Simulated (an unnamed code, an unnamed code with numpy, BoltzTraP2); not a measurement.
# How the level of theory moves the band edges of AgCl (Chlorargyrite), part 2 of 2

Which level of theory is worth its cost for the band edges of AgCl (Chlorargyrite)?

unnamed code; DFT LDA, scalar-relativistic, plane waves, PAW (the session's first sound run).

So far, gap on the ground-state mesh (eV): step 2 (the cell as tabulated, LDA) 0.612; step 6 (self-consistent run, PBEsol) 0.725; step 7 (effective masses, PBEsol) 0.725; step 8 (self-consistent run, r2SCAN) 1.48; step 9 (curvature at the band edges, r2SCAN) 1.48.

The database entry behind the starting cell differs from later determinations by our own check (an axis about 1.4 % short against later determinations), so it need not match the best structure at ambient conditions.

## (10) Ground state, LDA with spin–orbit coupling

This step: DFT LDA, spin-orbit coupling, plane waves, PAW (unnamed code).

File input.yaml:

```yaml
crystal:
  lattice:
    - [0.0, 2.735, 2.735]
    - [2.735, 0.0, 2.735]
    - [2.735, 2.735, 0.0]
  atoms:
    - { symbol: Ag, position: [0.0, 0.0, 0.0] }
    - { symbol: Cl, position: [0.5, 0.5, 0.5] }
kpoints:
  mp_grid: { grid: [8, 8, 8] }
hamiltonian:
  xc: lda
  pseudopotentials: { kind: paw_fr }
scf:
  occupations: { method: gaussian, width: 0.01 }
output:
  forces: true
  stress: true
  eigenvalues: true
  populations: true
magnetization:
  noncollinear: true
  spin_orbit: true
```

The run is started by

```bash
> dft run input.yaml --threads 4 --pin off --max-ram 9216MiB --backend cpu --events-out ev --progress --plain --runs-dir out
```

Numbers of over 12 decimals in the logs are rounded to 6 here.

Log:

```text
[...]
non-collinear run that drives no moment, with spin-orbit: no starting moment large enough to seed its density (crystal.atoms[].spin), no starting occupations that ask for one, no magnetisation constraint and no magnetic field, so the semilocal B_xc is pinned to zero
Crystal: 2 atoms, lattice volume = 40.917 Å³
Basis set: ecut = 420 eV, 821 PW (Γ)
[...]
k-point 2: bands = [... 22 lower, 7.6391, 7.6391, 7.6758, 7.6758, 11.2592, 11.2592, 16.0439, 16.0439, ... 4 higher]
  k-point 28: bands = [... 22 lower, 6.6109, 6.6109, 7.2112, 7.2112, 12.5423, 12.5423, 16.0824, 16.0824, ... 4 higher]
--- Löwdin populations: 2 sites ---
  site symbol       q [e]
     0     Ag     18.4510
     1     Cl      7.4501
  spilling = 0.003801 (of n_electrons = 26.000000)
[key lines of the parts left out:]
SCF converged after 7 iterations
Magnetization: |M| = 0.0000 μB,  M = (+0.0000, +0.0000, +0.0000) μB
Free energy (F): -8505.171149 eV
Fermi energy:    8.842185 eV
P = ⅓ Tr σ = -3.8027 GPa (-38.027 kbar)
```

The job ended after 3.1 s (4 threads of Arm Neoverse V1, shared host; peak memory 0.47 GiB).

Numbers from this step:

| Item | Value |
| --- | --- |
| free energy | -8505.1711 eV |
| pressure | -3.803 GPa |
| energy per atom | -4252.5856 eV |
| gap on the ground-state mesh | 0.5730 eV |
| direct gap on the ground-state mesh | 3.039 eV |

For the gap on the ground-state mesh, step 4 gave 0.905 eV; this run, with LDA spin-orbit, gives 0.573 eV.

## (11) Curvature at the band edges, LDA with spin–orbit coupling

input.yaml, the sections that differ from step 10:

```yaml
scf:
  occupations: { method: gaussian, width: 0.01 }
  n_extra_bands: 16
output:
  eigenvalues: true
  eigenstates:
    kpoints:
      - [0.0, 0.0, 0.0]
      - [0.0, 0.00348231, 0.00348231]
      - [0.00348231, 0.0, 0.00348231]
      - [0.00348231, 0.00348231, 0.0]
      - [0.002462365, 0.002462365, 0.00492473]
      - [-0.002462365, 0.002462365, 0.0]
      - [0.002462365, 0.00492473, 0.002462365]
      - [-0.002462365, 0.0, 0.002462365]
      [... 98 more points cut here ...]
checkpoint:
  read: start.run
  write: ck
  compress: false
  write_wavefunctions: false
  write_every: 100000
# crystal, kpoints, hamiltonian, magnetization: as in step 10
```

Log:

```text
[...]
Crystal: 2 atoms, lattice volume = 40.917 Å³
Basis set: ecut = 420 eV, 821 PW (Γ)
Bands: 42, of which v1, the nominal top of the filled ones, is band 26 counted from 1 (25 counted from 0)
Symmetry: 48 space group operations + 48 with time reversal
[...]
k-points: 29 of 512
Projection manifold: j_resolved (fully-relativistic pseudo-atomic orbitals)
[...]
k-point 0: bands = [... 22 lower, 6.0898, 6.0898, 6.0898, 6.0898, 9.1286, 9.1286, 19.0345, 19.0345, ... 12 higher]
  k-point 1: bands = [... 22 lower, 6.8332, 6.8332, 6.8547, 6.8547, 9.9014, 9.9014, 17.6803, 17.6803, ... 12 higher]
  k-point 2: bands = [... 22 lower, 7.6391, 7.6391, 7.6758, 7.6758, 11.2592, 11.2592, 16.0439, 16.0439, ... 12 higher]
  k-point 28: bands = [... 22 lower, 6.6109, 6.6109, 7.2112, 7.2112, 12.5423, 12.5423, 16.0824, 16.0824, ... 12 higher]
[key lines of the parts left out:]
SCF converged after 3 iterations
Magnetization: |M| = 0.0000 μB,  M = (+0.0000, +0.0000, +0.0000) μB
Free energy (F): -8505.171149 eV
Fermi energy:    8.842197 eV
```

Wall time 13 s (4 threads); peak memory 0.48 GiB.

This step gave:

- gap: 0.573 eV
- valence splittings: 0.0423 eV below the top, at the valence-band maximum
- least direct gap at the extrema: 3.039 eV

Principal masses from central differences at 0.008 and 0.03 1/Å; none where several bands meet, where no mass tensor could be fitted or where the gap at the point is too small for a parabola. Band extrema:

| band | point | k1 | k2 | k3 | valleys in the zone | degeneracy | E - E_VBM (eV) | direct gap there (eV) | m1 (m_e) | m2 (m_e) | m3 (m_e) | DOS mass of one valley (m_e) | conductivity mass (m_e) | non-parabolicity (1/eV) |
| --- | --- | --- | --- | --- | --- | --- | --- | --- | --- | --- | --- | --- | --- | --- |
| conduction | Γ | 0 | 0 | 0 | 1 | 2 | 0.573 | 3.039 | 0.246 | 0.246 | 0.246 | 0.246 | 0.246 | - |
| valence | L | 0 | 0 | -0.5 | 4 | 2 | 0 | 3.79 | 0.579 | 0.579 | 0.954 | 0.684 | 0.666 | - |

The gap goes from 0.61 eV at the first level to 0.57 eV, with spin–orbit coupling as the only change.

## (12) Self-consistent run, r2SCAN with spin–orbit coupling

The same cell under r2SCAN with spin–orbit coupling, with the cutoff that its files recommend.

This step: DFT r2SCAN, spin-orbit coupling, plane waves, PAW (unnamed code).

input.yaml, the sections that differ from step 11:

```yaml
hamiltonian:
  xc: r2scan
  pseudopotentials: { kind: paw_fr }
scf:
  occupations: { method: gaussian, width: 0.01 }
output:
  forces: true
  stress: true
  eigenvalues: true
  populations: true
# crystal, kpoints, magnetization: as in step 11
# checkpoint: removed
```

Log:

```text
[...]
Crystal: 2 atoms, lattice volume = 40.917 Å³
Basis set: ecut = 500 eV, 1037 PW (Γ), exchange–correlation on 120×120×120 points (64 copies of the dense FFT grid, shifted against one another)
Bands: 34, of which v1, the nominal top of the filled ones, is band 26 counted from 1 (25 counted from 0)
[...]
k-point 2: bands = [... 22 lower, 7.6435, 7.6435, 7.6878, 7.6878, 12.0521, 12.0521, 16.8075, 16.8075, ... 4 higher]
  k-point 28: bands = [... 22 lower, 6.6632, 6.6632, 7.3254, 7.3254, 13.3327, 13.3327, 16.8523, 16.8523, ... 4 higher]
--- Löwdin populations: 2 sites ---
  site symbol       q [e]
     0     Ag     18.3993
     1     Cl      7.5220
  spilling = 0.003028 (of n_electrons = 26.000000)
[key lines of the parts left out:]
SCF converged after 7 iterations
Magnetization: |M| = 0.0000 μB,  M = (+0.0000, +0.0000, +0.0000) μB
Free energy (F): -8680.688316 eV
Fermi energy:    9.279382 eV
P = ⅓ Tr σ = 2.2675 GPa (22.675 kbar)
```

The job ended after 6.3 s (4 threads; peak memory 0.62 GiB; 23 s of CPU time).

Numbers from this step:

```
free energy                         : -8680.6883 eV
pressure                            : 2.268 GPa
energy per atom                     : -4340.3442 eV
gap on the ground-state mesh        : 1.435 eV
direct gap on the ground-state mesh : 3.845 eV
```

Against step 10 (now r2SCAN spin-orbit and cutoff 500 eV), the gap on the ground-state mesh goes from 0.573 to 1.43 eV and the direct gap on the ground-state mesh goes from 3.04 eV to 3.84 eV. The first move goes the expected way: in the generalised Kohn-Sham scheme the meta-GGA's τ-dependent potential widens gaps.

## (13) Curvature at the band edges, r2SCAN with spin–orbit coupling

The geometry of step 11 again, with the functional and the cutoff changed.

input.yaml, the sections that differ from step 12:

```yaml
scf:
  occupations: { method: gaussian, width: 0.01 }
  n_extra_bands: 16
output:
  eigenvalues: true
  eigenstates:
    kpoints:
      - [0.0, 0.0, 0.0]
      - [0.0, 0.00348231, 0.00348231]
      - [0.00348231, 0.0, 0.00348231]
      - [0.00348231, 0.00348231, 0.0]
      - [0.002462365, 0.002462365, 0.00492473]
      - [-0.002462365, 0.002462365, 0.0]
      - [0.002462365, 0.00492473, 0.002462365]
      - [-0.002462365, 0.0, 0.002462365]
      [... 98 more points cut here ...]
checkpoint:
  read: start.run
  write: ck
  compress: false
  write_wavefunctions: false
  write_every: 100000
# crystal, kpoints, hamiltonian, magnetization: as in step 12
```

Log:

```text
[...]
Crystal: 2 atoms, lattice volume = 40.917 Å³
Basis set: ecut = 500 eV, 1037 PW (Γ), exchange–correlation on 120×120×120 points (64 copies of the dense FFT grid, shifted against one another)
Bands: 42, of which v1, the nominal top of the filled ones, is band 26 counted from 1 (25 counted from 0)
Symmetry: 48 space group operations + 48 with time reversal
[...]
k-point 0: bands = [... 22 lower, 6.1343, 6.1343, 6.1343, 6.1343, 9.9967, 9.9967, 19.6657, 19.6657, ... 12 higher]
  k-point 1: bands = [... 22 lower, 6.8285, 6.8285, 6.8621, 6.8621, 10.7069, 10.7069, 18.3781, 18.3781, ... 12 higher]
  k-point 2: bands = [... 22 lower, 7.6436, 7.6436, 7.6879, 7.6879, 12.0521, 12.0521, 16.8076, 16.8076, ... 12 higher]
  k-point 28: bands = [... 22 lower, 6.6631, 6.6631, 7.3253, 7.3253, 13.3327, 13.3327, 16.8523, 16.8523, ... 12 higher]
[key lines of the parts left out:]
SCF converged after 3 iterations
Magnetization: |M| = 0.0000 μB,  M = (+0.0000, +0.0000, +0.0000) μB
Free energy (F): -8680.688316 eV
Fermi energy:    9.279409 eV
```

Elapsed: 21 s, on 4 threads; peak memory 0.62 GiB; 82 s of CPU time.

This step gave:

```
gap                             : 1.435 eV
valence splittings              : 0.0481 eV below the top, at the valence-band maximum
least direct gap at the extrema : 3.862 eV
```

Principal masses from central differences at 0.008 and 0.03 1/Å; none where several bands meet, where no mass tensor could be fitted or where the gap at the point is too small for a parabola. Band extrema:

| band | point | k1 | k2 | k3 | valleys in the zone | degeneracy | E - E_VBM (eV) | direct gap there (eV) | m1 (m_e) | m2 (m_e) | m3 (m_e) | DOS mass of one valley (m_e) | conductivity mass (m_e) | non-parabolicity (1/eV) |
| --- | --- | --- | --- | --- | --- | --- | --- | --- | --- | --- | --- | --- | --- | --- |
| conduction | Γ | 0 | 0 | 0 | 1 | 2 | 1.435 | 3.862 | 0.283 | 0.283 | 0.283 | 0.283 | 0.283 | - |
| valence | L | 0 | 0 | -0.5 | 4 | 2 | 0 | 4.573 | 0.634 | 0.634 | 0.951 | 0.726 | 0.714 | - |

The gap goes from 0.61 eV at the first level to 1.43 eV.

## (14) The levels side by side

This step: a comparison of the levels above (unnamed code with numpy post-processing).

Conductivity masses. Electrons: from the curvature at the edge. Holes: thermal values at 300 K, over all valleys and branches. CPU times add up the ground-state, band and mass runs of each level on shared hosts; where the first level's ground state is a relaxation, they do not compare like with like.

| level | gap (eV) | VBM | CBM | electron conductivity mass (mₑ) | hole conductivity mass (mₑ) | CPU (s) |
| --- | --- | --- | --- | --- | --- | --- |
| LDA, PAW | 0.613 | L | Γ | 0.246 | 0.704 | 16 |
| PBE, PAW | 0.905 | L | Γ | 0.265 | 0.724 | 14 |
| PBEsol, PAW | 0.725 | L | Γ | 0.254 | 0.703 | 14 |
| r2SCAN, PAW | 1.478 | L | Γ | 0.283 | 0.72 | 24 |
| LDA, spin-orbit coupling, PAW | 0.573 | L | Γ | 0.246 | 0.779 | 135 |
| r2SCAN, spin-orbit coupling, PAW | 1.435 | L | Γ | 0.283 | 0.846 | 229 |

## (15) What came out

* LDA, PAW: gap 0.61 eV, L to Γ, electron conductivity mass 0.246 mₑ
* PBE, PAW: gap 0.91 eV, L to Γ, electron conductivity mass 0.265 mₑ
* PBEsol, PAW: gap 0.73 eV, L to Γ, electron conductivity mass 0.254 mₑ
* r2SCAN, PAW: gap 1.48 eV, L to Γ, electron conductivity mass 0.283 mₑ
* LDA, spin-orbit coupling, PAW: gap 0.57 eV, L to Γ, electron conductivity mass 0.246 mₑ
* r2SCAN, spin-orbit coupling, PAW: gap 1.43 eV, L to Γ, electron conductivity mass 0.283 mₑ

In words: The electron mass follows the gap, from 0.25 to 0.28 mₑ, so it needs a level that gets the gap right. At the common cell the levels leave pressures from -3.8 to 3.9 GPa; each relaxed on its own would give another gap. Spin–orbit coupling changes the gap by -0.04 eV. The widest gap comes from a level without spin–orbit coupling, which acts on the edges that have heavy-atom p or d character. Every level here is semilocal, and such functionals tend to give gaps that are too small, so their spread is no measure of the error. All levels share one cell, so the differences come from the level of theory, with the cutoffs and files that go with it.

[Launcher and loader lines and one remark on files are left out of these logs.]

[Logs are printed without paths, hosts, clocks, repeated set-up lines and the standing remarks that a program may print on its own settings, such as how far it seeks lower states.]

[Hosts, paths, dates, database ids (printed as entryN), source tags and the programs' standing remarks are cut or masked in the printed files.]
